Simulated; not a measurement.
Planning a GW calculation on HfSiO4 (Hafnon).

```
Hf Si O
1.0
    -3.28625    3.28625    2.98160
     3.28625   -3.28625    2.98160
     3.28625    3.28625   -2.98160
Hf Si O
2 2 8
Direct
  0.75000 0.25000 0.50000
  0.00000 0.00000 0.00000
  0.25000 0.75000 0.50000
  0.50000 0.50000 0.00000
  0.13530 0.31980 0.81550
  0.06980 0.75430 0.68450
  0.50430 0.31980 0.18450
  0.06980 0.38530 0.31550
  0.61470 0.93020 0.68450
  0.68020 0.86470 0.18450
  0.24570 0.93020 0.31550
  0.68020 0.49570 0.81550
```

The cell and positions come from the Crystallography Open Database and are kept as given unless a step says otherwise. Spin-orbit coupling is left out unless a run names it.

Runs so far (start PBE, PAW set soft_1 files, 4×4×4 mesh). Times are wall times on 1 × NVIDIA H100 80GB HBM3 (shared by 6 runs) with 3 threads of AMD EPYC 7R13 (Zen 3), shared host, good to a factor of about two.

```tsv
bands summed	cutoff (eV)	gap on the mesh (eV)	time
157	50	7.673	17 s
346	100	7.462	31 s
591	150	7.524	54 s
```

**Question.** What should the next rung give, with 1008 bands and screening to 220 eV, and where is the limit?

The error falls about as one over the bands when the cutoff rises with them. A line through the two highest rungs given predicts 7.560 eV; the run gave 7.588 eV, a miss of 0.028 eV, so the law fails here: the steps don't follow it yet. The two highest rungs put the limit near 7.680 eV, the pair below near 7.611 eV; neither can be trusted until a further rung is run.

Gaps are over the mesh's points; an edge off the mesh would be missed. Limits: not at the basis limit; no spin-orbit coupling.

[Paths, hosts, dates, memory and timing lines, banners, echoed tables and standing remarks are left out of the program output.]

[Logs are printed without paths, hosts, clocks, repeated set-up lines and the standing remarks that a program may print on its own settings, such as how far it seeks lower states.]

[Runs of the session that timed out or met a known fault of the program may be left out.]

[Cells called generated may have been cut or substituted from an entry of the Crystallography Open Database or the Materials Project.]

[Hosts, paths, dates, database ids (printed as entryN), source tags and the programs' standing remarks are cut or masked in the printed files.]
